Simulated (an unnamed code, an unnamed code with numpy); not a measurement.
# AlN under uniaxial strain along [110], part 2 of 2

How do the gap, the valleys and the masses of AlN change under stress along [110]? The cell was relaxed beforehand at this level; its volume lies 2.4 % under that of the starting entry.

unnamed code; DFT r2SCAN, scalar-relativistic, plane waves, PAW; PAW set soft_1.

So far, gap on the ground-state mesh (eV): step 2 (tight relaxation) 5.52; step 10 (band edges, strain -1 %) 5.52; step 12 (band edges, strain +1 %) 5.27; step 14 (band edges, strain -1.5 %) 5.51; step 16 (band edges, strain +1.5 %) 5.13.

**17. Cell, strain -2 %**

The cell differs from the one that the last finished run ended in (a 2.857 → 2.851 Å, b 2.857 → 2.851 Å, c 2.897 → 2.797 Å, α 59.5 → 60.6°, β 59.5 → 60.6°).

The input, input.yaml:

```yaml
crystal:
  lattice:
    - [-0.0175657571, 1.9954883722, 2.0361692811]
    - [1.9954883722, -0.0175657571, 2.0361692811]
    - [1.977922615, 1.977922615, 0.0]
  atoms:
    - { symbol: Al, position: [0.5, 0.5, 0.5] }
    - { symbol: "N", position: [0.0, 0.0, 0.0] }
kpoints:
  mp_grid: { grid: [8, 8, 8] }
hamiltonian:
  xc: r2scan
  pseudopotentials: { kind: paw, paw: { folder: soft_1 } }
scf:
  occupations: { method: gaussian, width: 0.02 }
output:
  forces: true
  stress: true
  eigenvalues: true
basis:
  ecutwfc: 600.0
```

Command:

```
$ dft run input.yaml --threads 4 --pin off --max-ram 9216MiB --backend cpu --events-out ev --progress --plain --runs-dir out
```

Elapsed: 0.73 s, on 4 threads of Arm Neoverse V2, shared host; peak memory 0.29 GiB.

With a free strain of -0.26 % and +0.89 %, built into this cell, the stress on the free axes is gone.

**18. Band edges, strain -2 %**

input.yaml, the sections that differ from step 17:

```yaml
scf:
  occupations: { method: gaussian, width: 0.01 }
  n_extra_bands: 8
output:
  eigenvalues: true
  eigenstates:
    kpoints:
      - [0.0, 0.5, 0.5]
      - [-2.2365e-05, 0.502540735, 0.502518369]
      - [0.002540735, 0.499977635, 0.502518369]
      - [0.002592531, 0.502592531, 0.5]
      - [0.001780756, 0.501780756, 0.503561512]
      - [-0.001812385, 0.501812385, 0.5]
      - [0.001817382, 0.503629767, 0.501780756]
      - [-0.001849011, 0.499963374, 0.501780756]
      [... 151 more points cut here ...]
checkpoint:
  read: start.run
  write: ck
  compress: false
  write_wavefunctions: false
  write_every: 100000
# crystal, kpoints, hamiltonian, basis: as in step 17
```

Run time: 1 s. Hardware: 4 threads; peak memory 0.27 GiB; 3.5 s of CPU time.

Principal masses from central differences at 0.008 and 0.03 1/Å; none where several bands meet, where no mass tensor could be fitted or where the gap at the point is too small for a parabola; none for the valence maximum, since another band lies close below it and the curvature changes within a few kT or between the two step lengths. Band extrema:

```csv
band,point,k1,k2,k3,valleys in the zone,degeneracy,E - E_VBM (eV),direct gap there (eV),m1 (m_e),m2 (m_e),m3 (m_e),DOS mass of one valley (m_e),conductivity mass (m_e),non-parabolicity (1/eV)
conduction,X,0,0.5,0.5,2,1,5.514,8.463,0.341,0.347,0.564,0.406,0.395,-
conduction,X,0.5,0.5,0,1,1,5.517,8.251,0.182,0.663,1.01,0.497,0.375,-
valence,Γ,0,0,0,1,1,0,6.63,-,-,-,-,-,-
```

The gap is 5.514 eV, -10 meV against the first member of the series.

**19. Cell, strain +2 %**

The cell differs from the one that the last finished run ended in (a 2.851 → 2.859 Å, b 2.851 → 2.859 Å, c 2.797 → 2.911 Å, α 60.6 → 59.4°, β 60.6 → 59.4°, γ 59.9 → 60.1°).

input.yaml, the sections that differ from step 18:

```yaml
crystal:
  lattice:
    - [0.0170755656, 2.0415785848, 2.0007154045]
    - [2.0415785848, 0.0170755656, 2.0007154045]
    - [2.0586541504, 2.0586541504, 0.0]
  atoms:
    - { symbol: Al, position: [0.5, 0.5, 0.5] }
    - { symbol: "N", position: [0.0, 0.0, 0.0] }
scf:
  occupations: { method: gaussian, width: 0.02 }
output:
  forces: true
  stress: true
  eigenvalues: true
# kpoints, hamiltonian, basis: as in step 18
# checkpoint: removed
```

The job ended after 0.74 s (4 threads; peak memory 0.28 GiB).

With a free strain of +0.31 % and -0.87 %, built into this cell, the stress on the free axes is gone.

**20. Band edges, strain +2 %**

input.yaml, the sections that differ from step 19:

```yaml
scf:
  occupations: { method: gaussian, width: 0.01 }
  n_extra_bands: 8
output:
  eigenvalues: true
  eigenstates:
    kpoints:
      - [0.0, 0.5, 0.5]
      - [2.1741e-05, 0.502599419, 0.50262116]
      - [0.002599419, 0.500021741, 0.50262116]
      - [0.00254739, 0.50254739, 0.5]
      - [0.00185344, 0.50185344, 0.50370688]
      - [-0.001822693, 0.501822693, 0.5]
      - [0.00181665, 0.503639343, 0.50185344]
      - [-0.001785903, 0.50003679, 0.50185344]
      [... 151 more points cut here ...]
checkpoint:
  read: start.run
  write: ck
  compress: false
  write_wavefunctions: false
  write_every: 100000
# crystal, kpoints, hamiltonian, basis: as in step 19
```

Elapsed: 1 s, on 4 threads; peak memory 0.27 GiB; 3.5 s of CPU time.

Principal masses from central differences at 0.008 and 0.03 1/Å; none where several bands meet, where no mass tensor could be fitted or where the gap at the point is too small for a parabola. Band extrema:

```csv
band,point,k1,k2,k3,valleys in the zone,degeneracy,E - E_VBM (eV),direct gap there (eV),m1 (m_e),m2 (m_e),m3 (m_e),DOS mass of one valley (m_e),conductivity mass (m_e),non-parabolicity (1/eV)
conduction,X,0,0.5,0.5,2,1,5.284,8.13,0.332,0.338,0.579,0.402,0.39,-
conduction,X,0.5,0.5,0,1,1,4.992,7.948,0.212,0.577,0.711,0.443,0.382,-
valence,Γ,0,0,0,1,1,0,6.141,0.252,0.909,4.39,1,0.567,-
```

The gap is 4.992 eV, -532 meV against the first member of the series.

**21. The series**

This step: DFT r2SCAN, scalar-relativistic, plane waves, PAW; PAW set soft_1 (unnamed code with numpy post-processing).

Strain along 110 imposed, the two axes across it free; first free axis [1-10], second 001. Series, by row:

```csv
imposed strain,strain of the first free axis,strain of the second free axis,pressure (GPa),volume (Å³/atom),gap (eV),VBM,CBM,electron conductivity mass (m_e),hole conductivity mass (m_e),next valence level below the top (eV),next conduction valley above the bottom (eV)
-0.02,-0.00259,0.00886,4.19,8.107,5.514,Γ,"X (0,0.5,0.5)",0.395,-,0.0081,-
-0.015,-0.002,0.00663,3.08,8.136,5.515,Γ,"X (0,0.5,0.5)",0.395,-,0.0099,0.0318
-0.01,-0.00137,0.00441,2.01,8.164,5.517,Γ,"X (0,0.5,0.5)",0.394,-,0.0091,0.0451
-0.005,-7.00e-4,0.00218,0.99,8.192,5.52,Γ,"X (0,0.5,0.5)",0.393,-,0.0055,0.0355
0,0,0,-0.01,8.221,5.524,Γ,"X (0,-0.5,-0.5)",0.403,1.03,-,-
0.005,7.00e-4,-0.00218,-0.96,8.25,5.404,Γ,"X (0.5,0.5,0)",0.39,0.581,0.0604,0.0579
0.01,0.00147,-0.00439,-1.86,8.279,5.272,Γ,"X (0.5,0.5,0)",0.387,0.574,0.1179,0.1302
0.015,0.00224,-0.00655,-2.74,8.309,5.133,Γ,"X (0.5,0.5,0)",0.385,0.57,-,0.2097
0.02,0.00308,-0.00871,-3.58,8.338,4.992,Γ,"X (0.5,0.5,0)",0.382,0.567,-,0.2924
```

**22. Results**

| Quantity | Value |
| --- | --- |
| strain -2 % | gap 5.514 eV, electron conductivity mass 0.395 mₑ |
| strain -1.5 % | gap 5.515 eV, electron conductivity mass 0.395 mₑ |
| strain -1 % | gap 5.517 eV, electron conductivity mass 0.394 mₑ |
| strain -0.5 % | gap 5.520 eV, electron conductivity mass 0.393 mₑ |
| strain +0 % | gap 5.524 eV, electron conductivity mass 0.403 mₑ |
| strain +0.5 % | gap 5.404 eV, electron conductivity mass 0.39 mₑ |
| strain +1 % | gap 5.272 eV, electron conductivity mass 0.387 mₑ |
| strain +1.5 % | gap 5.133 eV, electron conductivity mass 0.385 mₑ |
| strain +2 % | gap 4.992 eV, electron conductivity mass 0.382 mₑ |

**Reading.** Under compression the gap changes by -5 meV for each per cent of compression (line through 5 points, worst residual 1 meV). Under tension the gap changes by -267 meV for each per cent of tension (line through 5 points, worst residual 8 meV). At small strain [1-10] responds with 0.14 times the imposed strain, and [001] with -0.44 times. The strain splits the valence top: the next level lies 9 meV below it at -1 % and 118 meV below it at +1 %. Without spin–orbit coupling, spacings that are not well above its splitting, and the hole masses, are not those of the real crystal. The structure type is kept, and no dislocations or phase changes relieve the strain. Valleys keep the names that they have in the unstrained crystal. The electron mass in the table averages three directions; which valleys are lowest decides the masses in and across the plane. Masses in the series are curvatures where the edge is a single band and thermal averages where it is degenerate or crowded, so they are not all alike in kind. Semilocal functionals usually give gaps that are too small, and light masses that are too light along with them. Principal masses come from a fit over all directions and scatter against single directions by up to about 15 % where the bands are not parabolic. The PAW files were made for PBE, whichever functional acts on the valence electrons.

[Launcher and loader lines and one remark on files are left out of these logs.]

[Logs are printed without paths, hosts, clocks, repeated set-up lines and the standing remarks that a program may print on its own settings, such as how far it seeks lower states.]

[Hosts, paths, dates, database ids (printed as entryN), source tags and the programs' standing remarks are cut or masked in the printed files.]
